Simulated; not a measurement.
# The substitutional impurity Cs_Ca in CaO (Fm-3m) at charge −1, part 2 of 2

How does the lattice of CaO (Fm-3m) respond to Cs_Ca at charge −1, and which states lie at the filling edge? The model is a cell of 54 host atoms with 1 Ca taken out and 1 Cs put in.

Plane-wave PAW DFT, r2SCAN; relaxation and single points of a defect supercell at fixed charge in a uniform background.

So far: Set-up; Relaxing the atoms, r2SCAN.

### 3. Single point

Level of this step: plane-wave PAW DFT, r2SCAN; single point of a charged defect supercell on the structure relaxed with r2SCAN; PAW set soft_1.

Defect states can disperse in a cell of this size, so the energy is taken again at a 2×2×2 shifted mesh, on the relaxed structure. This run also reports how far each state near the gap is spread.

The sampling is now a 2×2×2 shifted mesh.

Input file qm1.point/input.yaml:

```yaml
crystal:
  checkpoint: "../qm1.relax.run"
  host: checkpoint
total_charge: -1
basis:
  ecutwfc: 500
  xc_grid: 2
hamiltonian:
  xc: r2scan
  pseudopotentials: { kind: paw, paw: { folder: soft_1 } }
kpoints:
  mp_grid: { grid: [2, 2, 2], shift: [0.5, 0.5, 0.5] }
scf:
  occupations: { method: fermi_dirac, width: 0.01 }
  max_iter: 100
output:
  forces: true
  eigenvalues: true
  charged_corrections:
    epsilon: 3.85
    static_epsilon: 16.67
    defect_position: [0.666667, 0.666667, 0.333333]
  eigenstates: { localisation: true }
  populations: true
  band_densities: [{ bands: [v1, v1] }, { bands: [c1, c1] }]
  write_density: true
  write_potential: true
  volumetric_format: npy
checkpoint:
  read: "../qm1.relax.run"
  write: "../qm1.point.run"
  compress: false
  write_wavefunctions: false
  write_every: 100000
```

The run is started by

```
dft run input.yaml --threads 4 --pin off --max-ram 15073MiB --backend cpu --events-out ev --progress --plain --runs-dir out
```

Numbers of over 12 decimals in the logs are rounded to 6 here.

Log:

```text
[...]
crystal.checkpoint: the structure is that of <dir>, a `relax` run, at its step 5: its result, under r2scan at a charge of -1 e; 54 atoms read, 0 with a starting moment; crystal.structure_sha256 for this input is
[...]
Crystal: 54 atoms, lattice volume = 744.345 Å³
Basis set: ecut = 500 eV, 18883 PW (Γ), exchange–correlation on 150×150×150 points (8 copies of the dense FFT grid, shifted against one another)
Bands: 270, of which v1, the nominal top of the filled ones, is band 216 counted from 1 (215 counted from 0)
Symmetry: 1 space group operations
[...]
k-points: 4 of 8 (time reversal used)
[...]
SCF iter   6: F=-68489.003411 eV  HF=-68489.003411 eV  |F-HF|=1.51e-9  |Δ(HF+E_count)|=   1.11e-7  Δρ=1.54e-6  dr2=1.23e-8  dr2_τ=2.58e-9  ethr=2.31e-11  ⟨swp⟩=18.8  Hψ=9024  notcnv=0
SCF 1 converged in 6 iterations: F = -68489.003411 eV  dr2 = 1.23e-8
[...]
SCF converged after 6 iterations
Free energy (F): -68489.003411 eV
[...]
Internal energy: -68489.003411 eV  (E = F + TS)
E sigma→0 (E₀):  -68489.003411 eV
Fermi energy:    10.068578 eV
[...]
--- Forces (eV/Å), atoms counted from 1 ---
  atom   1  Ca    -0.02047142    -0.01088959    -0.01282686
  atom   2  O     -0.00222265    -0.00176467     0.00071523
  [... 18 atoms left out ...]
  atom  21  Ca     0.00349901    -0.00269435     0.00085671
  [... 6 atoms left out ...]
  atom  28  O     -0.01758640    -0.01140586     0.00675929
  [... 3 atoms left out ...]
  atom  32  O     -0.00915476     0.00809726    -0.01015779
  atom  33  Ca    -0.00399943    -0.00558469    -0.00567056
  atom  34  O     -0.00761389     0.01012699     0.01825606
  [... 4 atoms left out ...]
  atom  39  Ca     0.00596600     0.00267660     0.00722430
  [... 4 atoms left out ...]
  atom  44  O      0.00661153    -0.00710566    -0.01836577
  [... 1 atom left out ...]
  atom  46  O      0.00762047    -0.00681070     0.01114205
  [... 3 atoms left out ...]
  atom  50  O      0.01877526     0.01064195    -0.00527675
  atom  51  Cs    -0.00029348     0.00011504     0.00036509
  [... 3 atoms left out ...]
  max |Σ_I F_I| component: 3.37e-2 eV/Å
--- Charged-cell corrections in eV (Makov–Payne, q = -1.000 e, ε = 3.850 of the electrons, 16.670 with the ions) ---
[...]
E_corr1          = +0.595995  (monopole, q²α_M/2εL)
  F Makov-Payne    = n/a  (the rows are of the electrons' constant alone; dft place-levels tells what screens the charge)
[...]
--- Band table (eV) ---
[...]
[... further k-points left out ...]
--- Löwdin populations: 54 sites ---
  site symbol       q [e]
     0     Ca      8.3335
     1      O      7.3704
  [... 18 atoms left out ...]
    20     Ca      8.3393
  [... 6 atoms left out ...]
    27      O      7.3834
  [... 3 atoms left out ...]
    31      O      7.3834
    32     Ca      8.3394
    33      O      7.3834
  [... 4 atoms left out ...]
    38     Ca      8.3395
  [... 4 atoms left out ...]
    43      O      7.3834
  [... 1 atom left out ...]
    45      O      7.3834
  [... 3 atoms left out ...]
    49      O      7.3834
    50     Cs      8.0608
  [... 3 atoms left out ...]
  spilling = 0.018649 (of n_electrons = 432.000000)
--- Band densities, each state counted as filled ---
  window                                       electrons  max residual (eV)  cut levels
  bands: [v1, v1]                               2.000000             1.2e-9           0
  bands: [c1, c1]                               2.000000             3.6e-5           0
```

Wall time 94 s (4 threads of Arm Neoverse V2, shared host); peak memory 4.7 GiB.

Under r2SCAN at a 2×2×2 shifted mesh the largest force component on this structure is 0.02 eV/Å.

States next to the filling edge at the first k-point, on the run's own zero (eigenstates.tsv). The participation number counts the atoms that a state is spread over, of 54; bands count from 0.

```csv
spin,band,energy (eV),occupation,participation,largest share on,share
both,210,7.426,2.00,25.9,O32,0.06
both,211,7.544,2.00,27.8,O32,0.06
both,212,7.544,2.00,27.8,O28,0.06
both,213,8.078,2.00,9.3,O28,0.13
both,214,8.114,2.00,6.6,O32,0.24
both,215,8.116,2.00,6.7,O28,0.20
both,216,12.167,0.00,44.1,Cs51,0.03
both,217,12.299,0.00,45.2,Cs51,0.03
both,218,12.299,0.00,45.2,Cs51,0.03
both,219,12.720,0.00,43.1,Cs51,0.04
both,220,12.721,0.00,43.0,Cs51,0.04
```

Under r2SCAN at the first k-point of a 2×2×2 shifted mesh, the highest filled state is spread over 7 of 54 atoms, and the lowest empty one, 4.05 eV above it, is spread over 44 of 54 atoms.

Valence electrons by atom (Löwdin), nearest atoms first, with the excess over far atoms of the same element, which can also hold differences between inequivalent host sites (the log counts sites from 0):

```csv
atom,distance from the centre (Å),electrons,excess
Cs51,0.00,8.061,-
O32,2.66,7.383,0.011
O34,2.66,7.383,0.011
O28,2.66,7.383,0.011
O50,2.66,7.383,0.011
O44,2.67,7.383,0.011
O46,2.67,7.383,0.011
Ca21,3.40,8.339,0.003
```

Smooth density of the highest filled band in the ac plane at fractional y = 0.667, through the centre, with atoms of Ca and Cs within 0.45 Å of it.

Values in units of 1e-2 Å⁻³, 13 rows by 16 columns, each cell a mean:
```
0.0 0.0 0.0 0.0 0.0 0.0 0.0 0.0 0.0 0.0 0.1 0.1 0.0 0.0 0.0 0.0
0.0 0.0 0.0 0.0 0.0 0.0 0.0 0.0 0.0 0.0 0.0 0.0 0.0 0.0 0.0 0.0
0.0 0.0 0.0 0.0 0.0 0.0 0.0 0.0 0.0 0.0 0.0 0.0 0.0 0.0 0.0 0.0
0.0 0.0 0.0 0.0 0.1 0.0 0.0 0.0 0.0 0.0 0.1 0.0 0.0 0.0 0.0 0.0
0.0 0.0 0.0 0.0 0.0 0.0 0.0 0.0 0.0 0.0 0.0 0.0 0.0 0.0 0.0 0.0
0.0 0.0 0.0 0.0 0.0 0.0 0.0 0.0 0.1 0.1 0.0 0.0 0.0 0.0 0.0 0.0
0.0 0.0 0.0 0.0 0.0 0.0 0.1 0.0 0.2 0.7 0.5 0.1 0.1 0.0 0.0 0.0
0.0 0.0 0.0 0.0 0.0 0.0 0.1 0.0 0.9 3.6 4.0 3.1 0.4 0.1 0.0 0.0
0.1 0.1 0.0 0.0 0.1 0.1 0.0 0.0 0.6 4.1 0.9 3.1 2.7 0.1 0.0 0.0
0.0 0.0 0.0 0.0 0.0 0.0 0.0 0.0 0.1 1.2 4.1 4.0 3.0 0.3 0.1 0.0
0.0 0.0 0.0 0.0 0.0 0.0 0.0 0.0 0.1 0.1 0.3 0.9 0.7 0.1 0.1 0.1
0.0 0.0 0.0 0.0 0.0 0.0 0.0 0.0 0.0 0.0 0.0 0.0 0.1 0.0 0.0 0.0
0.0 0.0 0.0 0.0 0.0 0.0 0.0 0.0 0.0 0.0 0.0 0.0 0.0 0.0 0.0 0.0
```
Columns run along a (10.2 Å), rows up along c (10.2 Å). Atoms in or near the plane, at fractional coordinates: Ca at (0.00, 0.00), Ca at (0.00, 0.33), Ca at (0.00, 0.67), Ca at (0.33, 0.00), Ca at (0.33, 0.33), Ca at (0.33, 0.67), Ca at (0.67, 0.00), Cs at (0.67, 0.33), Ca at (0.67, 0.67).

Smooth density of the lowest empty band in the ac plane at fractional y = 0.667, through the centre, with atoms of Ca and Cs within 0.45 Å of it.

Ten even steps from '0' (-0.27 × 1e-2 Å⁻³) to '9' (1.21 × 1e-2 Å⁻³), each cell a mean:
```
89854334788864334689864333346
89754334467764333457984322234
45543333344443333334564332233
34433333333333333333344333333
33333334443333334443333333333
44333445764322234775433334455
76433458996433334699754334577
88643347987653334788974333578
88743333577775444677864333468
77643323357765544456874333345
44443322335654444444665332333
33333332334554444444555433233
33333333334454444444556543333
54333445455544444444566655545
87433458878644444322466556787
88643347987654444310035545677
89953334798875555520024444457
76764333576676556654334444456
43344333344344556655444444444
33333333333333445554444444544
33223334433332335654444444554
43223345654333234775444455566
74333346777533334687654445677
87533346888753334788875444677
```
Columns run along a (10.2 Å), rows up along c (10.2 Å). Atoms in or near the plane, at fractional coordinates: Ca at (0.00, 0.00), Ca at (0.00, 0.33), Ca at (0.00, 0.67), Ca at (0.33, 0.00), Ca at (0.33, 0.33), Ca at (0.33, 0.67), Ca at (0.67, 0.00), Cs at (0.67, 0.33), Ca at (0.67, 0.67).

Electrostatic potential energy in the ac plane at fractional y = 0.667, through the centre, with atoms of Ca and Cs within 0.45 Å of it. With pseudopotentials it is smooth inside the atoms' cores, unlike the true potential.

Values in eV, 13 rows by 16 columns, each cell a mean:
```
-42 -16   8  10  -4 -37 -28   4  10   4 -28 -39  -4  10   8 -16
  4   4   9  11  10   6   3   8  11  11   8   3   6  10  11   9
  9  11  11   8   4   7  11  11   9   5   6  10  11  10   7   5
-23   5  10   3 -27 -33  -2  10   8 -15 -38 -12   8  10  -4 -35
-52 -15   8   8 -16 -51 -30   5  10  -3 -43 -44  -2  10   4 -31
 -7  -2   8  11   9  -3  -6   5  10  10   2  -8   2  10  11   6
 10  10  10  10   9   9  10  10   9   6   7   9  10  10   9   9
 -7   9  11   4 -15 -14   5  10   5 -10 -11  -2   9   9  -1 -19
-51  -9   9   6 -28 -55 -24   6   7 -10 -13 -13  -3   9   0 -42
-24 -10   8  11   4 -19 -18   4  10   5  -8 -13  -7   8   9  -2
  9   8  10  11  10   9   8   9  10  10   8   5   6   9  10  10
  4  11  11   6  -3   1   9  11   8   0  -3   7  11   9   3  -4
-40  -1  10   4 -32 -48 -13   9   8 -16 -50 -27   5  10  -3 -44
```
Columns run along a (10.2 Å; values clipped at the 3rd and 97th percentile), rows up along c (10.2 Å). Atoms in or near the plane, at fractional coordinates: Ca at (0.00, 0.00), Ca at (0.00, 0.33), Ca at (0.00, 0.67), Ca at (0.33, 0.00), Ca at (0.33, 0.33), Ca at (0.33, 0.67), Ca at (0.67, 0.00), Cs at (0.67, 0.33), Ca at (0.67, 0.67).

From the caveats of place-levels on the r2SCAN run of this state at a 2×2×2 shifted mesh, each cut to its opening words:

- charge −1: it parts from the run at its places by a charge that spreads by about 2 Å along one vector (1.4 Å or more is wide), by its potential at epsilon 3.85, taken for [...]
- charge −1: its alignment with the host at atomic sites is doubtful: the cell is too small to show whether the defect's potential has decayed: take a larger one

### 4. Outcome

| Quantity | Value |
| --- | --- |
| charge | −1 |
| total moment | none, the run has no spin polarisation |
| energy gained in the first finished relaxation of this state as set up | 4.38 eV, from the randomly displaced start |
| largest displacement from the ideal sites | 0.27 Å |
| neighbours of Cs51 | O 2.66, O 2.66, O 2.66, O 2.66, O 2.66, O 2.66 Å |
| move of Cs51 off its site | 0.00 Å |
| highest filled state at the first k-point | spread over 7 of 54 atoms |
| lowest empty state at the first k-point | 4.05 eV above it, spread over 44 of 54 atoms |

In words: At charge −1 the cell relaxes by 4.38 eV from its start (a figure that depends in part on that start) in its first finished relaxation; after the last one (r2SCAN) atoms stand up to 0.27 Å from the ideal sites; at the first k-point the highest filled state is spread over 7 of 54 atoms and the lowest empty one lies 4.05 eV above it. place-levels (r2SCAN) holds charge −1 at 0 μB, and puts (0/−1) at 0.61 eV above the valence top, with a gap of 4.20 eV. The energy fell by 4.383 eV from the randomly displaced start; against the sites as typed, O34 ends farthest off, by 0.27 Å, once the mean shift is taken out. Against a neutral run at the same places, place-levels reads the difference in charge as wide (1.95 Å where it is widest against the cell, wide from 1.44 Å); the carrier so read can be that of either run. What this leaves open: r2SCAN makes the gap too small and tends to spread out bound carriers; spin–orbit coupling, which can matter with heavy atoms, is left out.

[Logs are printed without paths, hosts, clocks, repeated set-up lines and the standing remarks that a program may print on its own settings, such as how far it seeks lower states.]

[Hosts, paths, dates, database ids (printed as entryN), source tags and the programs' standing remarks are cut or masked in the printed files.]

[A defect's name tells the site on which it was built; relaxed atoms can leave that site.]

[For some hosts the program warned that the k-mesh of the response run may be too coarse for force constants and the static dielectric constant; such warnings are not shown here.]
